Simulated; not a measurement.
# V_N (+1) in a 72-atom cell of AlN (P6_3mc), part 3 of 3

One charge state (+1) of a vacancy in AlN (P6_3mc), run in a cell of 72 host atoms with 1 N taken out.

Plane-wave PAW DFT, r2SCAN; relaxation and single points of a defect supercell at fixed charge in a uniform background.

So far. Step 3 (Single point): Under r2SCAN at the first k-point of a 2×2×2 shifted mesh, the highest filled state is spread over 13 of 71 atoms, and the lowest empty one, 3.92 eV above it, is spread over 10 of 71 atoms.

**4. A twin run**

Level of this step: plane-wave PAW DFT, r2SCAN; relaxation of a defect supercell at fixed charge, one choice changed; PAW set soft_1.

The first relaxation is repeated from another random start, with a change in its input.

Input file qp1.try0/input.yaml:

```yaml
crystal:
  lattice:
    - [9.31956554, 9.0e-08, 0.0]
    - [-4.65978284, 8.07098046, 0.0]
    - [0.0, 0.0, 9.95647772]
  atoms:
    - { symbol: Al, position: [0.22222222, 0.11111111, 0.24960167] }
    - { symbol: Al, position: [0.11111111, 0.22222222, 0.49960167] }
    - { symbol: "N", position: [0.22222222, 0.11111111, 0.44039833] }
    - { symbol: "N", position: [0.11111111, 0.22222222, 0.19039833] }
    - { symbol: Al, position: [0.22222222, 0.11111111, 0.74960167] }
    - { symbol: Al, position: [0.11111111, 0.22222222, 0.99960167] }
    - { symbol: "N", position: [0.22222222, 0.11111111, 0.94039833] }
    - { symbol: "N", position: [0.11111111, 0.22222222, 0.69039833] }
    - { symbol: Al, position: [0.22222222, 0.44444444, 0.24960167] }
    - { symbol: Al, position: [0.11111111, 0.55555556, 0.49960167] }
    - { symbol: "N", position: [0.22222222, 0.44444444, 0.44039833] }
    - { symbol: "N", position: [0.11111111, 0.55555556, 0.19039833] }
    - { symbol: Al, position: [0.22222222, 0.44444444, 0.74960167] }
    - { symbol: Al, position: [0.11111111, 0.55555556, 0.99960167] }
    - { symbol: "N", position: [0.22222222, 0.44444444, 0.94039833] }
    - { symbol: "N", position: [0.11111111, 0.55555556, 0.69039833] }
    - { symbol: Al, position: [0.22222222, 0.77777778, 0.24960167] }
    - { symbol: Al, position: [0.11111111, 0.88888889, 0.49960167] }
    - { symbol: "N", position: [0.22222222, 0.77777778, 0.44039833] }
    - { symbol: "N", position: [0.11111111, 0.88888889, 0.19039833] }
    - { symbol: Al, position: [0.22222222, 0.77777778, 0.74960167] }
    - { symbol: Al, position: [0.11111111, 0.88888889, 0.99960167] }
    - { symbol: "N", position: [0.22222222, 0.77777778, 0.94039833] }
    - { symbol: "N", position: [0.11111111, 0.88888889, 0.69039833] }
    - { symbol: Al, position: [0.55555556, 0.11111111, 0.24960167] }
    - { symbol: Al, position: [0.44444444, 0.22222222, 0.49960167] }
    - { symbol: "N", position: [0.55555556, 0.11111111, 0.44039833] }
    - { symbol: "N", position: [0.44444444, 0.22222222, 0.19039833] }
    - { symbol: Al, position: [0.55555556, 0.11111111, 0.74960167] }
    - { symbol: Al, position: [0.44444444, 0.22222222, 0.99960167] }
    - { symbol: "N", position: [0.55555556, 0.11111111, 0.94039833] }
    - { symbol: "N", position: [0.44444444, 0.22222222, 0.69039833] }
    - { symbol: Al, position: [0.55555556, 0.44444444, 0.24960167] }
    - { symbol: Al, position: [0.44444444, 0.55555556, 0.49960167] }
    - { symbol: "N", position: [0.44444444, 0.55555556, 0.19039833] }
    - { symbol: Al, position: [0.55555556, 0.44444444, 0.74960167] }
    - { symbol: Al, position: [0.44444444, 0.55555556, 0.99960167] }
    - { symbol: "N", position: [0.55555556, 0.44444444, 0.94039833] }
    - { symbol: "N", position: [0.44444444, 0.55555556, 0.69039833] }
    - { symbol: Al, position: [0.55555556, 0.77777778, 0.24960167] }
    - { symbol: Al, position: [0.44444444, 0.88888889, 0.49960167] }
    - { symbol: "N", position: [0.55555556, 0.77777778, 0.44039833] }
    - { symbol: "N", position: [0.44444444, 0.88888889, 0.19039833] }
    - { symbol: Al, position: [0.55555556, 0.77777778, 0.74960167] }
    - { symbol: Al, position: [0.44444444, 0.88888889, 0.99960167] }
    - { symbol: "N", position: [0.55555556, 0.77777778, 0.94039833] }
    - { symbol: "N", position: [0.44444444, 0.88888889, 0.69039833] }
    - { symbol: Al, position: [0.88888889, 0.11111111, 0.24960167] }
    - { symbol: Al, position: [0.77777778, 0.22222222, 0.49960167] }
    - { symbol: "N", position: [0.88888889, 0.11111111, 0.44039833] }
    - { symbol: "N", position: [0.77777778, 0.22222222, 0.19039833] }
    - { symbol: Al, position: [0.88888889, 0.11111111, 0.74960167] }
    - { symbol: Al, position: [0.77777778, 0.22222222, 0.99960167] }
    - { symbol: "N", position: [0.88888889, 0.11111111, 0.94039833] }
    - { symbol: "N", position: [0.77777778, 0.22222222, 0.69039833] }
    - { symbol: Al, position: [0.88888889, 0.44444444, 0.24960167] }
    - { symbol: Al, position: [0.77777778, 0.55555556, 0.49960167] }
    - { symbol: "N", position: [0.88888889, 0.44444444, 0.44039833] }
    - { symbol: "N", position: [0.77777778, 0.55555556, 0.19039833] }
    - { symbol: Al, position: [0.88888889, 0.44444444, 0.74960167] }
    - { symbol: Al, position: [0.77777778, 0.55555556, 0.99960167] }
    - { symbol: "N", position: [0.88888889, 0.44444444, 0.94039833] }
    - { symbol: "N", position: [0.77777778, 0.55555556, 0.69039833] }
    - { symbol: Al, position: [0.88888889, 0.77777778, 0.24960167] }
    - { symbol: Al, position: [0.77777778, 0.88888889, 0.49960167] }
    - { symbol: "N", position: [0.88888889, 0.77777778, 0.44039833] }
    - { symbol: "N", position: [0.77777778, 0.88888889, 0.19039833] }
    - { symbol: Al, position: [0.88888889, 0.77777778, 0.74960167] }
    - { symbol: Al, position: [0.77777778, 0.88888889, 0.99960167] }
    - { symbol: "N", position: [0.88888889, 0.77777778, 0.94039833] }
    - { symbol: "N", position: [0.77777778, 0.88888889, 0.69039833] }
  host:
    repeats: [3, 3, 2]
    atoms:
      - { symbol: Al, position: [0.66666667, 0.33333333, 0.49920333] }
      - { symbol: Al, position: [0.33333333, 0.66666667, 0.99920333] }
      - { symbol: "N", position: [0.66666667, 0.33333333, 0.88079667] }
      - { symbol: "N", position: [0.33333333, 0.66666667, 0.38079667] }
total_charge: 1
basis:
  ecutwfc: 500
  xc_grid: 2
hamiltonian:
  xc: r2scan
  pseudopotentials: { kind: paw, paw: { folder: soft_1 } }
kpoints:
  mp_grid: { grid: [1, 1, 1], shift: [0.25, 0.25, 0.25] }
scf:
  occupations: { method: fixed }
  max_iter: 60
output:
  forces: true
  charged_corrections:
    epsilon: [4.49, 4.49, 4.72]
    static_epsilon: [8.15, 8.15, 9.65]
    defect_position: [0.555556, 0.444444, 0.440398]
relax:
  f_tol: 0.02
  max_steps: 40
  random_displacement: { amplitude: 0.05, seed: 6816 }
  constraints:
    - { sites: [5, 6, 9, 11, 13, 14, 15, 16, 17, 18, 19, 20, 21, 22, 23, 29, 30, 36, 37, 40, 42, 44, 45, 46, 47, 49, 51, 52, 53, 60, 61, 68, 69], fix: xyz }
```

The run is started by

```
$ dft run input.yaml --threads 4 --pin off --max-ram 7536MiB --backend cpu --events-out ev --progress --plain --runs-dir out
```

Numbers of over 12 decimals in the logs are rounded to 6 here.

Log:

```text
[...]
Crystal: 71 atoms, lattice volume = 748.907 Å³
Basis set: ecut = 500 eV, 18913 PW (Γ), exchange–correlation on 144×144×150 points (8 copies of the dense FFT grid, shifted against one another)
Bands: 212, of which v1, the nominal top of the filled ones, is band 141 counted from 1 (140 counted from 0)
Symmetry: 1 space group operations
k-points: 1
[...]
SCF iter   1: F=—  HF=-33083.376846 eV  |F-HF|=—  |Δ(HF+E_count)|=         —  Δρ=1.37e-1  dr2=1.74e2  dr2_τ=1.95e1  ethr=3.10e-3  ⟨swp⟩=5.0  Hψ=664  notcnv=0  defer=68
[...]
SCF iter   3: F=—  HF=-33043.962012 eV  |F-HF|=—  |Δ(HF+E_count)|=    3.81e0  Δρ=2.44e-2  dr2=2.84e0  dr2_τ=1.48e-1  ethr=3.10e-3  ⟨swp⟩=3.0  Hψ=297  notcnv=0  defer=36
automatic band count: iteration 3 solves 180 bands in place of 212: the levels show a gap, and the empty bands left out lie too high to hold charge; the band table lists the bands solved (type scf.n_extra_bands for more)
SCF iter   4: F=—  HF=-33044.291278 eV  |F-HF|=—  |Δ(HF+E_count)|=   3.29e-1  Δρ=2.20e-3  dr2=3.01e-2  dr2_τ=3.59e-3  ethr=1.01e-3  ⟨swp⟩=3.0  Hψ=290  notcnv=0  defer=36
[...]
SCF iter   8: F=-33044.289696 eV  HF=-33044.289698 eV  |F-HF|=2.32e-6  |Δ(HF+E_count)|=   5.12e-7  Δρ=2.53e-5  dr2=4.59e-6  dr2_τ=6.50e-7  ethr=3.55e-9  ⟨swp⟩=3.0  Hψ=466  notcnv=0
SCF 1 converged in 8 iterations: F = -33044.289696 eV  dr2 = 4.59e-6
[...]
atom  33  Al     0.00265897    -0.01068556     0.00698270
  atom  34  Al     0.00029745     0.00347483     0.01386560
  atom  35  N     -0.00345801    -0.00072271    -0.00748388
  [... 3 atoms left out ...]
  atom  39  N     -0.00359660    -0.00279112     0.00793576
  [... 17 atoms left out ...]
  atom  57  Al     0.00084455    -0.00627607     0.01106168
  [... 1 atom left out ...]
  atom  59  N      0.00041115     0.00188956    -0.00633664
  [... 3 atoms left out ...]
  atom  63  N     -0.00385015     0.00032100     0.00749434
  [... 8 atoms left out ...]
  max |Σ_I F_I| component: 2.42e-2 eV/Å
[...]
E_corr1          = +0.254758  (monopole, in the medium of both constants, with the held ions' static answer)
[...]
--- Band table (eV) ---
[...]
--- Relaxed structure (5 steps of the walk, 5 accepted, 0 SCFs on fresh bases) ---
  F+E_penalty+E_count = -33045.65281662 eV   max|allowed force component| = 1.384e-2 eV/Å
  atoms:
    - { symbol: Al, position: [0.220930, 0.110662, 0.249221] }
    - { symbol: Al, position: [0.110526, 0.221579, 0.500348] }
    [... 23 atoms left out ...]
    - { symbol: Al, position: [0.441357, 0.216081, 0.500679] }
    [... 1 atom left out ...]
    - { symbol: N, position: [0.444745, 0.222570, 0.192212] }
    [... 3 atoms left out ...]
    - { symbol: N, position: [0.445084, 0.223172, 0.688959] }
    - { symbol: Al, position: [0.555475, 0.444610, 0.242220] }
    - { symbol: Al, position: [0.441424, 0.558544, 0.500759] }
    - { symbol: N, position: [0.444677, 0.555344, 0.191922] }
    [... 3 atoms left out ...]
    - { symbol: N, position: [0.445038, 0.554985, 0.689085] }
    [... 17 atoms left out ...]
    - { symbol: Al, position: [0.783954, 0.558766, 0.500624] }
    [... 1 atom left out ...]
    - { symbol: N, position: [0.777487, 0.555328, 0.192229] }
    [... 3 atoms left out ...]
    - { symbol: N, position: [0.776802, 0.554890, 0.688944] }
    [... 8 atoms left out ...]
[key lines of the parts left out:]
SCF converged after 2 iterations
Free energy (F): -33045.652817 eV
Fermi energy:    7.256428 eV
```

Wall time 1.7 min (4 threads of Intel Xeon Platinum 8259CL at 2.50GHz (Skylake/Cascade Lake), shared host); peak memory 1.5 GiB; 5.2 min of CPU time.

The run converged with other settings, drawn as a test and not checked for convergence; the results below rest on the first set.

What was changed: neighbours alone relax (within 4.5 A).

Its energy stands 0.007 eV above that of the sound run.

**5. Outcome**

| Quantity | Value |
| --- | --- |
| charge | +1 |
| total moment | none, the run has no spin polarisation |
| energy gained in the first finished relaxation of this state as set up | 2.31 eV, from the randomly displaced start |
| largest displacement from the ideal sites | 0.08 Å |
| atoms nearest to the centre | Al 1.93, Al 1.94, Al 1.94, Al 1.98, N 3.05, N 3.05, N 3.05, N 3.06, N 3.06, N 3.06, N 3.09, Al 3.09, N 3.09, N 3.10 Å |
| correction by place-levels, image charge and alignment (r2SCAN) | 0.14 eV |
| highest filled state at the first k-point | spread over 13 of 71 atoms |
| lowest empty state at the first k-point | 3.92 eV above it, spread over 10 of 71 atoms |

**Reading.** At charge +1 the cell relaxes by 2.31 eV from its start (a figure that depends in part on that start) in its first finished relaxation; after the last one (r2SCAN) atoms stand up to 0.08 Å from the ideal sites; at the first k-point the highest filled state is spread over 13 of 71 atoms and the lowest empty one lies 3.92 eV above it. place-levels (r2SCAN) holds charge +1 at 0 μB, and puts (+2/+1) at 0.35 eV and (+1/0) at 3.62 eV above the valence top, with a gap of 4.88 eV. The energy fell by 2.306 eV from the randomly displaced start; against the sites as typed, Al33 ends farthest off, by 0.08 Å, once the mean shift is taken out. Against a neutral run at the same places, place-levels reads the difference in charge as narrow (1.34 Å where it is widest against the cell, wide from 1.40 Å); the carrier so read can be that of either run. Keep in mind: r2SCAN makes the gap too small and tends to spread out bound carriers.

[Logs are printed without paths, hosts, clocks, repeated set-up lines and the standing remarks that a program may print on its own settings, such as how far it seeks lower states.]

[Hosts, paths, dates, database ids (printed as entryN), source tags and the programs' standing remarks are cut or masked in the printed files.]

[A defect's name tells the site on which it was built; relaxed atoms can leave that site.]

[For some hosts the program warned that the k-mesh of the response run may be too coarse for force constants and the static dielectric constant; such warnings are not shown here.]
